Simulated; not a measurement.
# Angle-resolved view of monolayer VBrO, part 4 of 5

How far below the vacuum do the levels of monolayer VBrO lie, and where along the normal do they sit?

DFT, PBEsol+U, plane-wave PAW, default files, scalar-relativistic (the session's first sound run).

So far, ionisation potential, upper face (eV): step 3 (relaxation) 6.27; step 4 (bands by layer) 6.27.

**5. With spin–orbit coupling**

This step: DFT, PBEsol+U, plane-wave PAW, default files, with spin-orbit coupling.

Spin–orbit coupling splits and shifts levels of heavy atoms, so the bands are solved again with spinors.

input.yaml

```yaml
crystal:
  lattice:
    - [3.38, 0.0, 0.0]
    - [0.0, 3.775, 0.0]
    - [0.0, 0.0, 20.5268]
  atoms:
    - { symbol: Br, position: [0.0, 0.5, 0.6346610766] }
    - { symbol: V, position: [0.5, 0.5, 0.54406118], spin: 2.0, spin_axis: [0, 0, 1] }
    - { symbol: O, position: [0.5, 0.0, 0.516038031] }
    - { symbol: O, position: [0.0, 0.5, 0.483961969] }
    - { symbol: V, position: [0.0, 0.0, 0.45593882], spin: 2.0, spin_axis: [0, 0, 1] }
    - { symbol: Br, position: [0.5, 0.0, 0.3653389234] }
magnetization:
  noncollinear: true
  spin_orbit: true
kpoints:
  mp_grid: { grid: [8, 8, 1] }
  band_path:
    path:
      - [0.5, 0.0, 0.0]
      - [0.0, 0.0, 0.0]
      - [0.0, 0.5, 0.0]
      - [0.5, 0.5, 0.0]
      - [0.5, 0.0, 0.0]
    npoints: 15
scf:
  occupations: { method: fermi_dirac, width: 0.02 }
  n_extra_bands: 16
hamiltonian:
  xc: pbesol
  pseudopotentials: { kind: paw_fr }
  hubbard: [{ species: V, l: d, u_eff: 3.25 }]
output:
  forces: true
  write_potential: true
  volumetric_format: []
  fatbands: true
```

Launch:

```
$ dft run input.yaml --threads 4 --pin off --max-ram 12288MiB --backend cpu --events-out ev --progress --plain --runs-dir out
```

Numbers of over 12 decimals in the logs are rounded to 6 here.

Output:

```text
[...]
Crystal: 6 atoms, lattice volume = 261.912 Å³
Basis set: ecut = 420 eV, 5131 PW (Γ), exchange–correlation on 48×54×288 points (8 copies of the dense FFT grid, shifted against one another)
Bands: 68, of which v1, the nominal top of the filled ones, is band 52 counted from 1 (51 counted from 0)
Symmetry: 4 space group operations + 4 with time reversal
[...]
k-points: 25 of 64 (time reversal used)
Projection manifold: j_resolved (fully-relativistic pseudo-atomic orbitals)
[...]
Starting moments: Σ|m| = 4 μB on 2 of 6 sites
[...]
SCF iter   1: F=—  HF=-12367.729541 eV  |F-HF|=—  |Δ(HF+E_count)|=         —  Δρ=6.93e-2  dr2=1.49e1  dr2_m=2.93e-1  ethr=3.10e-3  |M|=4.00e0 ∫|m|=4.56e0 μB  |m|>n=1.6e-1 m-floor=1.6e-1 τ_xc=1.5e-15 mc-row=1.6e-1  β_m=1.00  ⟨swp⟩=8.3  Hψ=8796  notcnv=0  defer=23
[...]
SCF iter  22: F=-12366.620052 eV  HF=-12366.620052 eV  |F-HF|=1.95e-9  |Δ(HF+E_count)|=   1.85e-7  Δρ=2.65e-6  dr2=1.78e-8  dr2_m=5.78e-9  ethr=1.92e-10  |M|=4.00e0 ∫|m|=4.24e0 μB  |m|>n=0.0e0 m-floor=0.0e0 τ_xc=9.3e-3 mc-row=0.0e0  ⟨swp⟩=11.5  Hψ=12604  notcnv=0
SCF 1 converged in 22 iterations: F = -12366.620052 eV  dr2 = 1.78e-8
[...]
SCF converged after 22 iterations
Magnetization: |M| = 3.9970 μB,  M = (+0.0000, -0.0000, +3.9970) μB
Absolute magnetization: 4.2414 μB (∫|m|, with the PAW one-centre terms)
  site 0: m = (+0.0000, -0.0000, -0.0230) μB, |m| = 0.0230 μB  (R = 1.04 Å)
  site 1: m = (+0.0000, +0.0000, +1.5415) μB, |m| = 1.5415 μB  (R = 0.81 Å)
  site 2: m = (-0.0000, +0.0000, -0.0193) μB, |m| = 0.0193 μB  (R = 0.81 Å)
  site 3: m = (+0.0000, +0.0000, -0.0193) μB, |m| = 0.0193 μB  (R = 0.81 Å)
  site 4: m = (-0.0000, -0.0000, +1.5415) μB, |m| = 1.5415 μB  (R = 0.81 Å)
  site 5: m = (-0.0000, -0.0000, -0.0230) μB, |m| = 0.0230 μB  (R = 1.04 Å)
Free energy (F): -12366.620052 eV
[...]
Internal energy: -12366.620052 eV  (E = F + TS)
E sigma→0 (E₀):  -12366.620052 eV
Fermi energy:    -0.349152 eV
[...]
--- Hubbard shell moments (per corrected site; Tr N, ν in electrons; μ in μ_B) ---
  shell 0: Tr N=3.3308  μ_S=(+0.0000, +0.0000, +2.0194)  μ_L=(-0.0000, +0.0000, -0.0347)  μ=(-0.0000, +0.0000, +1.9847)  ν=0.0351 along (+0.000, +0.000, +1.000)
  shell 1: Tr N=3.3308  μ_S=(-0.0000, +0.0000, +2.0194)  μ_L=(+0.0000, +0.0000, -0.0347)  μ=(+0.0000, +0.0000, +1.9847)  ν=0.0351 along (-0.000, -0.000, +1.000)
--- Forces (eV/Å), atoms counted from 1 ---
  atom   1  Br     0.00000000     0.00000000     0.05570802
  atom   2  V      0.00000000     0.00000000     0.00807746
  atom   3  O      0.00000000     0.00000000     0.03073067
  atom   4  O      0.00000000    -0.00000000    -0.03073067
  atom   5  V      0.00000000     0.00000000    -0.00807746
  atom   6  Br     0.00000000    -0.00000000    -0.05570802
  max |Σ_I F_I| component: 6.94e-18 eV/Å
--- Band table (eV; the first three rows and the last of 25) ---
  k-point 0: bands = [... 48 lower, -2.0854, -1.9267, -1.8631, -1.4936, 1.4399, 1.7599, 1.8133, 2.2674, ... 12 higher]
  k-point 1: bands = [... 48 lower, -2.0696, -1.9024, -1.8295, -1.4380, 1.1060, 1.3248, 2.1012, 2.2679, ... 12 higher]
  k-point 2: bands = [... 48 lower, -1.9435, -1.7529, -1.5360, -1.4829, 0.7600, 1.0021, 1.9755, 2.0767, ... 12 higher]
  k-point 24: bands = [... 48 lower, -1.9738, -1.9738, -1.1356, -1.1356, 0.3739, 0.3739, 1.5829, 1.5829, ... 12 higher]
Occupation matrices written to <dir>
```

Elapsed: 6 min, on 4 threads of AMD EPYC 7R13 (Zen 3), shared host; peak memory 2.9 GiB; 24 min of CPU time.

This step gave:

```yaml
free_energy: -12366.6201 eV
fermi_energy: -0.3492 eV
magnetization: 3.997 μB
absolute_magnetization: 4.241 μB
symmetry_operations: 4
gap_on_the_k_mesh: 1.424 eV
gap_on_the_path: 1.420 eV
least_direct_gap_on_the_path: 1.510 eV
valence_top_on_path: 0.0023 eV
ionisation_potential_upper_face: 6.255 eV
upper_vacuum_level_less_the_lowest_empty_level_kohn_sham_affinity: 4.831 eV
ionisation_potential_lower_face: 6.255 eV
```

The electronic bands at the labelled points (eV, zero at the valence-band maximum; v1 is the highest filled band, c1 the lowest empty one):

| point | v4 | v3 | v2 | v1 | c1 | c2 | c3 | c4 |
| --- | --- | --- | --- | --- | --- | --- | --- | --- |
| X | -0.68 | -0.68 | 0.00 | 0.00 | 2.25 | 2.25 | 2.89 | 2.89 |
| 0.47 of the way | -0.87 | -0.59 | -0.44 | -0.10 | 2.37 | 2.58 | 2.60 | 2.78 |
| Γ | -1.03 | -0.88 | -0.81 | -0.44 | 2.49 | 2.81 | 2.87 | 3.32 |
| 0.53 of the way | -0.90 | -0.66 | -0.46 | -0.44 | 1.79 | 2.03 | 3.01 | 3.09 |
| Y | -0.92 | -0.92 | -0.20 | -0.20 | 1.90 | 1.90 | 2.97 | 2.97 |
| 0.47 of the way | -0.67 | -0.67 | -0.25 | -0.25 | 1.74 | 1.74 | 2.90 | 2.90 |
| S | -0.92 | -0.92 | -0.08 | -0.08 | 1.43 | 1.43 | 2.63 | 2.63 |
| 0.53 of the way | -0.80 | -0.80 | -0.31 | -0.31 | 1.55 | 1.55 | 2.80 | 2.80 |
| X | -0.68 | -0.68 | 0.00 | 0.00 | 2.25 | 2.25 | 2.89 | 2.89 |

Side by side:

| quantity | this run | base run | difference |
| --- | --- | --- | --- |
| ionisation potential, upper face (eV) | 6.255 | 6.268 | -0.0130 |
| upper vacuum level less the lowest empty level (Kohn–Sham affinity) (eV) | 4.831 | 4.8379 | -0.00690 |
| gap on the k-mesh (eV) | 1.4240 | 1.4302 | -0.00622 |

On this path the gap is indirect, 1.42 eV, with the valence top between X and Γ and the conduction bottom between S and X. The least direct gap is 1.51 eV.

**6. Before relaxation**

This step: DFT, PBEsol+U, plane-wave PAW, default files, scalar-relativistic.

The unrelaxed cell shows how much of the result comes from relaxation.

input.yaml

```yaml
crystal:
  lattice:
    - [3.38, 0.0, 0.0]
    - [0.0, 3.775, 0.0]
    - [0.0, 0.0, 20.5268]
  atoms:
    - { symbol: Br, position: [0.0, 0.5, 0.634624004] }
    - { symbol: V, position: [0.5, 0.5, 0.54268566], spin: 2.0 }
    - { symbol: O, position: [0.5, 0.0, 0.515186244] }
    - { symbol: O, position: [0.0, 0.5, 0.484813756] }
    - { symbol: V, position: [0.0, 0.0, 0.45731434], spin: 2.0 }
    - { symbol: Br, position: [0.5, 0.0, 0.365375996] }
magnetization:
  spin_polarized: true
kpoints:
  mp_grid: { grid: [8, 8, 1] }
scf:
  occupations: { method: fermi_dirac, width: 0.02 }
  n_extra_bands: 8
hamiltonian:
  xc: pbesol
  pseudopotentials: { kind: paw }
  hubbard: [{ species: V, l: d, u_eff: 3.25 }]
output:
  forces: true
  write_potential: true
  volumetric_format: []
  efg: { contact_densities: true }
  dos:
    projected: true
    de: 0.05
    e_range: [-30, 12]
    method: { smearing: { sigma: 0.12, scheme: gaussian } }
  eigenstates:
    kpoints:
      - [0.5, 0.0, 0.0]
      - [0.45833333, 0.0, 0.0]
      - [0.41666667, 0.0, 0.0]
      - [0.375, 0.0, 0.0]
      - [0.33333333, 0.0, 0.0]
      - [0.29166667, 0.0, 0.0]
      # [... 40 more points ...]
      - [0.5, 0.08333333, 0.0]
      - [0.5, 0.04166667, 0.0]
    e_range: [-8.0, 6.0]
    unfold:
      supercell_matrix: [[1, 0, 0], [0, 1, 0], [0, 0, 1]]
      layers:
        axis: 3
        edges: [0.170509, 0.433175, 0.566825, 0.567799, 0.829491]
```

Output:

```text
[...]
Crystal: 6 atoms, lattice volume = 261.912 Å³
Basis set: ecut = 420 eV, 5131 PW (Γ), exchange–correlation on 48×54×288 points (8 copies of the dense FFT grid, shifted against one another)
Bands: 34, of which v1, the nominal top of the filled ones, is band 26 counted from 1 (25 counted from 0)
Symmetry: 8 space group operations
[...]
k-points: 25 of 64
[...]
Starting moments: Σ|m| = 4 μB on 2 of 6 sites
[...]
SCF iter   1: F=—  HF=-12366.827421 eV  |F-HF|=—  |Δ(HF+E_count)|=         —  Δρ=3.69e-2 (↑3.69e-2 ↓3.59e-2)  dr2=1.47e1  dr2_m=2.87e-1  M=4.000 μB ∫|m|=4.551 μB  β_m=1.00  ethr=3.10e-3  ⟨swp⟩=10.6  Hψ=8914  notcnv=0
[...]
SCF iter  20: F=-12365.711138 eV  HF=-12365.711138 eV  |F-HF|=3.99e-9  |Δ(HF+E_count)|=  6.80e-10  Δρ=9.35e-7 (↑9.35e-7 ↓4.67e-7)  dr2=5.45e-9  dr2_m=5.70e-10  M=4.000 μB ∫|m|=4.230 μB  ethr=6.24e-11  ⟨swp⟩=7.9  Hψ=11440  notcnv=0
SCF 1 converged in 20 iterations: F = -12365.711138 eV  dr2 = 5.45e-9
[...]
Symmetry: 4 space group operations
k-points: 25 of 64 (time reversal used)
[...]
SCF iter   4: F=-12365.711138 eV  HF=-12365.711138 eV  |F-HF|=3.85e-9  |Δ(HF+E_count)|=   9.50e-8  Δρ=6.33e-7 (↑6.33e-7 ↓4.36e-7)  dr2=4.23e-9  dr2_m=7.12e-11  M=4.000 μB ∫|m|=4.230 μB  ethr=1.92e-10  ⟨swp⟩=1.0  Hψ=3600  notcnv=0
[...]
SCF converged after 20 iterations
[...]
Magnetization: 4.0000 μB (28.0000 up, 24.0000 down)
Absolute magnetization: 4.2290 μB (∫|ρ↑−ρ↓|, with the PAW one-centre terms)
[...]
Per-site moments (μB) at R_I (Å): [(-0.023292, 1.044987), (1.539830, 0.812666), (-0.014950, 0.812666), (-0.014950, 0.812666), (1.539830, 0.812666), (-0.023292, 1.044987)]
Free energy (F): -12365.711138 eV
[...]
Internal energy: -12365.711138 eV  (E = F + TS)
E sigma→0 (E₀):  -12365.711138 eV
Fermi energy:    -0.377721 eV
[...]
--- Forces (eV/Å), atoms counted from 1 ---
  atom   1  Br     0.00000000    -0.00000000    -0.12567760
  atom   2  V      0.00000000     0.00000000     0.64785362
  atom   3  O      0.00000000     0.00000000     0.22845475
  atom   4  O      0.00000000    -0.00000000    -0.22845475
  atom   5  V      0.00000000    -0.00000000    -0.64785362
  atom   6  Br     0.00000000     0.00000000     0.12567760
  max |Σ_I F_I| component: 1.67e-16 eV/Å
[...]
atom   1  Br V_zz =   -14.460319   η = 0.3803   by run symmetry: allowed
[...]
atom   2  V  V_zz =    -6.638257   η = 0.5760   by run symmetry: allowed
[...]
atom   3  O  V_zz =    +1.646690   η = 0.5702   by run symmetry: allowed
[...]
atom   4  O  V_zz =    +1.646690   η = 0.5702   by run symmetry: allowed
[...]
atom   5  V  V_zz =    -6.638257   η = 0.5760   by run symmetry: allowed
[...]
atom   6  Br V_zz =   -14.460319   η = 0.3803   by run symmetry: allowed
[...]
--- Band table (eV; the first three rows and the last of 50) ---
  k-point 0 ↑: bands = [... 22 lower, -2.3480, -2.3475, -2.3397, -2.2879, -1.9424, -1.4317, 1.3108, 1.6579, ... 4 higher]
  k-point 1 ↑: bands = [... 22 lower, -2.6681, -2.6371, -2.4216, -2.0949, -1.8583, -1.3887, 0.9862, 1.2466, ... 4 higher]
  k-point 2 ↑: bands = [... 22 lower, -2.5990, -2.5892, -2.4264, -1.7950, -1.6197, -1.4616, 0.6567, 0.9395, ... 4 higher]
  k-point 24 ↓: bands = [... 22 lower, -3.0888, -3.0888, 1.5389, 1.5389, 2.7939, 2.7939, 3.1744, 3.1744, ... 4 higher]
Occupation matrices written to <dir>
```

The job ended after 2.5 min (4 threads; peak memory 1.6 GiB).

Numbers from this step:

```
free energy                                                         : -12365.7111 eV
Fermi energy                                                        : -0.3777 eV
magnetization                                                       : 4 μB
absolute magnetization                                              : 4.229 μB
site moments                                                        : -0.02329, 1.540, -0.01495, -0.01495, 1.540, -0.02329 μB
symmetry operations                                                 : 8
gap on the k-mesh                                                   : 1.389 eV
ionisation potential, upper face                                    : 6.261 eV
upper vacuum level less the lowest empty level (Kohn–Sham affinity) : 4.911 eV
ionisation potential, lower face                                    : 6.261 eV
gap on the path                                                     : 1.35 eV
```

A(k,E), total, spin up over k along the path and E. Zero: valence-band maximum.

Values in eV⁻¹, 12 rows by 16 columns, each cell a mean:
```
3.8 3.6 4.4 3.9 2.5 1.3 0.8 0.3 0.7 2.1 2.1 2.2 2.4 2.0 2.4 3.7
2.1 1.8 1.2 0.9 1.3 2.1 2.3 2.2 2.5 2.1 1.5 0.3 0.3 0.3 1.7 2.3
0.1 0.1 0.1 0.1 0.1 0.1 0.2 0.1 0.1 0.2 0.9 1.9 1.9 2.0 0.5 0.1
2.2 0.9 1.1 0.8 0.2 0.2 0.2 0.3 0.3 0.3 0.6 1.6 1.1 0.3 0.6 2.2
2.4 3.6 3.3 2.4 2.6 3.1 3.4 3.1 3.7 4.4 3.8 2.6 3.0 4.1 3.7 2.4
2.2 2.4 2.4 4.6 5.2 5.0 3.5 3.4 2.5 0.3 0.3 0.7 0.8 1.8 2.4 2.0
2.3 2.5 3.3 4.4 3.6 3.3 3.9 2.3 2.7 5.2 4.4 4.5 4.5 2.8 2.6 2.1
2.5 1.6 3.3 1.9 2.0 1.3 0.9 2.2 2.2 1.8 1.7 0.5 1.8 2.3 2.3 2.6
1.8 3.8 0.7 0.2 0.2 1.1 1.6 0.2 0.3 1.9 3.6 6.0 4.4 2.3 2.1 1.7
3.5 1.8 2.2 2.2 2.1 2.1 3.3 5.5 4.4 2.6 1.6 0.3 0.9 2.1 2.5 3.2
1.7 2.1 2.1 1.8 1.4 1.3 0.9 1.5 2.6 1.5 0.1 0.1 0.1 0.2 2.0 1.9
0.1 0.1 0.1 0.6 1.0 1.1 0.8 0.1 0.1 0.9 2.0 2.0 2.0 2.0 0.3 0.1
```
Columns: k along the path (Å⁻¹) from 0 to 3.52 (not evenly spaced); rows upwards: E (eV) from -7.00 to 3.20.

Peaks of A(k,E) at the labelled points: for each region the eleven nearest the zero at most, each over 6 % of that point's highest, and the highest may be left out; weight and spread sum the levels within three half widths or 0.3 eV, so near peaks share levels. Peaks of the spectral function, the first 40 of 126 rows:

| point | weight on | E (eV) | A (1/eV) | weight near the peak | rms spread of levels (eV) |
| --- | --- | --- | --- | --- | --- |
| X | total | -3.08 | 13.45 | 4 | 0.131 |
| X | total | -2.82 | 14.73 | 6 | 0.172 |
| X | total | -2.68 | 14.43 | 6 | 0.155 |
| X | total | -2.44 | 13.6 | 4 | 0.112 |
| X | total | -1.64 | 12.81 | 2 | 0 |
| X | total | -0.76 | 14.44 | 4 | 0.067 |
| X | total | -0.62 | 14.2 | 4 | 0.067 |
| X | total | 0 | 12.82 | 2 | 0 |
| X | total | 2.18 | 12.91 | 2 | 0 |
| X | total | 2.88 | 13.09 | 2 | 0 |
| X | total | 3.18 | 14.08 | 4 | 0.091 |
| X | top | -3.08 | 0.778 | 0.295 | 0.123 |
| X | top | -2.82 | 1.899 | 1.087 | 0.124 |
| X | top | -2.66 | 5.272 | 1.796 | 0.135 |
| X | top | -2.44 | 5.352 | 1.597 | 0.112 |
| X | top | -1.64 | 1.94 | 0.298 | 0 |
| X | top | -0.62 | 6.231 | 1.169 | 0.051 |
| X | top | 0 | 4.651 | 0.728 | 0 |
| X | top | 2.18 | 1.343 | 0.208 | 0 |
| X | top | 2.88 | 1.022 | 0.153 | 0 |
| X | top | 3.18 | 1.529 | 0.442 | 0.091 |
| X | middle | -3.08 | 11.87 | 3.403 | 0.131 |
| X | middle | -2.82 | 10.91 | 3.809 | 0.153 |
| X | middle | -2.68 | 3.929 | 2.384 | 0.139 |
| X | middle | -2.44 | 2.827 | 0.785 | 0.112 |
| X | middle | -1.64 | 8.88 | 1.395 | 0 |
| X | middle | -0.76 | 10.11 | 1.645 | 0.028 |
| X | middle | 0 | 3.507 | 0.542 | 0 |
| X | middle | 2.18 | 10.08 | 1.562 | 0 |
| X | middle | 2.88 | 10.95 | 1.68 | 0 |
| X | middle | 3.18 | 10.93 | 3.081 | 0.091 |
| Γ | total | -2.74 | 11.91 | 5 | 0.133 |
| Γ | total | -2.48 | 14.73 | 6 | 0.167 |
| Γ | total | -2.24 | 8.225 | 5 | 0.17 |
| Γ | total | -2.04 | 7.449 | 2 | 0.099 |
| Γ | total | -1.64 | 7.311 | 1 | 0 |
| Γ | total | -1.26 | 27.09 | 7 | 0.074 |
| Γ | total | -1.06 | 9.894 | 9 | 0.169 |
| Γ | total | -0.86 | 10.12 | 3 | 0.104 |
| Γ | total | -0.36 | 6.643 | 1 | 0 |

The DOS has structure finer than the step of the table below, so its rows give means over 1 eV, whole bins alone (the curve runs from -20.8 to 2.82 eV). Peaks (eV: height): total -17.9: 5.99, -14.2: 6.44, -2.3: 9.70, -0.9: 6.21; Br 4p -2.3: 6.54, -0.9: 2.74; O 2p -5.8: 2.93, -4.7: 3.56, -2.9: 2.00, -0.4: 0.752; V 3d -1.7: 1.60, -0.9: 2.95, -0.4: 2.15, 1.8: 2.07; V 4s -18.7: 0.327, -14.2: 0.429, -5.8: 0.143, -4.1: 0.130.

* holds the states left over by the projection beside any projected weight of its own. Table of DOS by E, zero at the valence-band maximum; means over each step; 7 of 8 lines; values in states/eV/cell:

| E (eV) | total | Br 4p | O 2p | V 3d | V 4s | V 4p* | Br 4s |
| --- | --- | --- | --- | --- | --- | --- | --- |
| -20 | 0 | 0 | 0 | 0 | 0 | 0 | 0 |
| -19 | 0.724 | 8.6e-4 | 0.00290 | 0.0166 | 0.151 | 0.00784 | 7.2e-5 |
| -18 | 3.26 | 0.00285 | 0.0118 | 0.207 | 0.145 | 0.0375 | 9.8e-4 |
| -17 | 0.0160 | 0 | 2.5e-5 | 0.00160 | 3.4e-5 | 7.6e-5 | 0 |
| -16 | 0 | 0 | 0 | 0 | 0 | 0 | 0 |
| -15 | 0.0303 | 7.7e-5 | 8.7e-5 | 3.0e-4 | 0.00316 | 5.6e-5 | 0.0264 |
| -14 | 3.96 | 0.0220 | 0.00641 | 0.0872 | 0.181 | 0.00587 | 3.64 |
| -13 | 0.00600 | 2.3e-5 | 7.4e-6 | 1.8e-4 | 1.9e-5 | 7.6e-6 | 0.00576 |
| -12 | 0 | 0 | 0 | 0 | 0 | 0 | 0 |
| -11 | 0 | 0 | 0 | 0 | 0 | 0 | 0 |
| -10 | 0 | 0 | 0 | 0 | 0 | 0 | 0 |
| -9 | 0 | 0 | 0 | 0 | 0 | 0 | 0 |
| -8 | 0 | 0 | 0 | 0 | 0 | 0 | 0 |
| -7 | 0.337 | 0.00665 | 0.217 | 0.0871 | 0.0208 | 0.00354 | 7.3e-4 |
| -6 | 2.39 | 0.0682 | 1.67 | 0.501 | 0.0992 | 0.0359 | 0.0102 |
| -5 | 3.80 | 0.252 | 2.56 | 0.828 | 0.0702 | 0.0548 | 0.0167 |
| -4 | 4.59 | 1.22 | 2.34 | 0.839 | 0.0938 | 0.0560 | 0.0200 |
| -3 | 4.50 | 2.15 | 1.58 | 0.597 | 0.0732 | 0.0535 | 0.0273 |
| -2 | 6.81 | 4.55 | 0.972 | 1.13 | 0.0505 | 0.0628 | 0.0368 |
| -1 | 3.93 | 2.00 | 0.313 | 1.56 | 0.0133 | 0.0335 | 0.00432 |
| 0 | 1.65 | 0.477 | 0.312 | 0.833 | 0.0101 | 0.0137 | 0.00146 |
| 1 | 0.309 | 0.00687 | 0.00924 | 0.286 | 7.1e-4 | 0.00396 | 1.8e-4 |
| 2 | 1.65 | 0.0856 | 0.0877 | 1.42 | 0.0109 | 0.0243 | 5.7e-4 |

Maxima picked by a test of local sharpness, so broad peaks and shoulders can be missing; peaks within 0.45 eV of a curve's cut are left out. Valence peaks, by row:

| photon energy (eV) | binding energy (eV) | height (% of the maximum within 13 eV) | main shell | its share (%) |
| --- | --- | --- | --- | --- |
| 21.2 | 4.104 | 37.96 | Br 4p | 55.23 |
| 21.2 | 2.254 | 100 | Br 4p | 89.45 |
| 21.2 | 0.8542 | 47.27 | Br 4p | 80.96 |
| 21.2 | 0.3542 | 27.39 | Br 4p | 67.53 |
| 40.8 | 17.95 | 11.07 | O 2s | 79.53 |
| 40.8 | 14 | 12.02 | Br 4s | 86.18 |
| 40.8 | 5.704 | 40.87 | O 2p | 75.18 |
| 40.8 | 4.304 | 70.01 | O 2p | 61.77 |
| 40.8 | 2.254 | 100 | Br 4p | 62.58 |
| 40.8 | 0.8542 | 69.62 | V 3d | 51.05 |
| 40.8 | 0.3542 | 51.59 | V 3d | 54.91 |
| 1487 | 17.95 | 35.06 | O 2s | 95.16 |
| 1487 | 14.05 | 74.9 | Br 4s | 97.37 |
| 1487 | 4.004 | 27.54 | Br 4p | 83.67 |
| 1487 | 2.254 | 100 | Br 4p | 94.62 |
| 1487 | 0.9042 | 45.44 | Br 4p | 89.74 |
| 5415 | 17.95 | 33.08 | O 2s | 90.26 |
| 5415 | 14.05 | 176.4 | Br 4s | 98.63 |
| 5415 | 3.954 | 26.54 | Br 4p | 86.84 |
| 5415 | 2.254 | 100 | Br 4p | 94.19 |
| 5415 | 0.9042 | 41.95 | Br 4p | 96.76 |
| 9252 | 17.95 | 36.74 | O 2s | 86.61 |
| 9252 | 14.05 | 283.4 | Br 4s | 98.93 |
| 9252 | 4.004 | 27.19 | Br 4p | 81.9 |
| 9252 | 2.254 | 100 | Br 4p | 91.43 |
| 9252 | 0.9042 | 40.81 | Br 4p | 96.56 |

(Part 4 of 5 ends here.)

[Logs are printed without paths, hosts, clocks, repeated set-up lines and the standing remarks that a program may print on its own settings, such as how far it seeks lower states.]

[Hosts, paths, dates, database ids (printed as entryN), source tags and the programs' standing remarks are cut or masked in the printed files.]

[Maps of the electrostatic potential energy from the program leave out the sawtooth potential of an applied field or a dipole correction, so their vacuum need not be flat; work functions include it.]
